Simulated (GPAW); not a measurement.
LiH (Fm-3m), treated twice.

The database entry behind the starting cell differs from later determinations by our own check (the deuteride, about 0.2 % short), so it need not match the best structure at ambient conditions.

```
Li H
1.0
     0.00000    2.03675    2.03675
     2.03675    0.00000    2.03675
     2.03675    2.03675    0.00000
Li H
1 1
Direct
  0.00000 0.00000 0.00000
  0.50000 0.50000 0.50000
```

The cell and positions come from the Crystallography Open Database and are kept as given unless a step says otherwise.

The first (GPAW, G0W0 on PBE, PAW, 8×8×8 mesh, 88 bands, screening to 175 eV, Godby-Needs plasmon pole) moved the gap on the mesh from 3.00 eV to 4.99 eV.

**Question.** What gap does the second give (GPAW, G0W0 with rALDA vertex on PBE, PAW, 8×8×8 mesh, 41 bands, screening to 105 eV, Godby-Needs plasmon pole)?

4.83 eV, that is −0.16 eV from the first. 

These stock PAW sets were not made for GW.

In the G0W0 with rALDA vertex run levels were corrected at 2 k points alone, so a gap called «on the mesh» is the least over those, and an edge elsewhere would be missed.

Measured cost of this study's runs, whether or not they are used above (GPAW, PBE, LiH, 2 atoms, k-mesh 8×8×8, cutoff 600 eV), all on 4 MPI ranks of Arm Neoverse V1, shared host:

| run | bands | screening cutoff | frequencies | wall time |
| --- | --- | --- | --- | --- |
| states at fixed density | 98 | – | – | 6.8 s |
| GW | 88 | 175 eV | plasmon pole | 3.5 min |
| GW | 41 | 105 eV | plasmon pole | 61 s |

Each time is that of one step. Some steps read the files of earlier runs, which need not all be listed here.

[Paths, hosts, dates, memory and timing lines, banners, echoed tables and standing remarks are left out of the program output.]

[Logs are printed without paths, hosts, clocks, repeated set-up lines and the standing remarks that a program may print on its own settings, such as how far it seeks lower states.]

[Runs of the session that timed out or met a known fault of the program may be left out.]

[Hosts, paths, dates, database ids (printed as entryN), source tags and the programs' standing remarks are cut or masked in the printed files.]
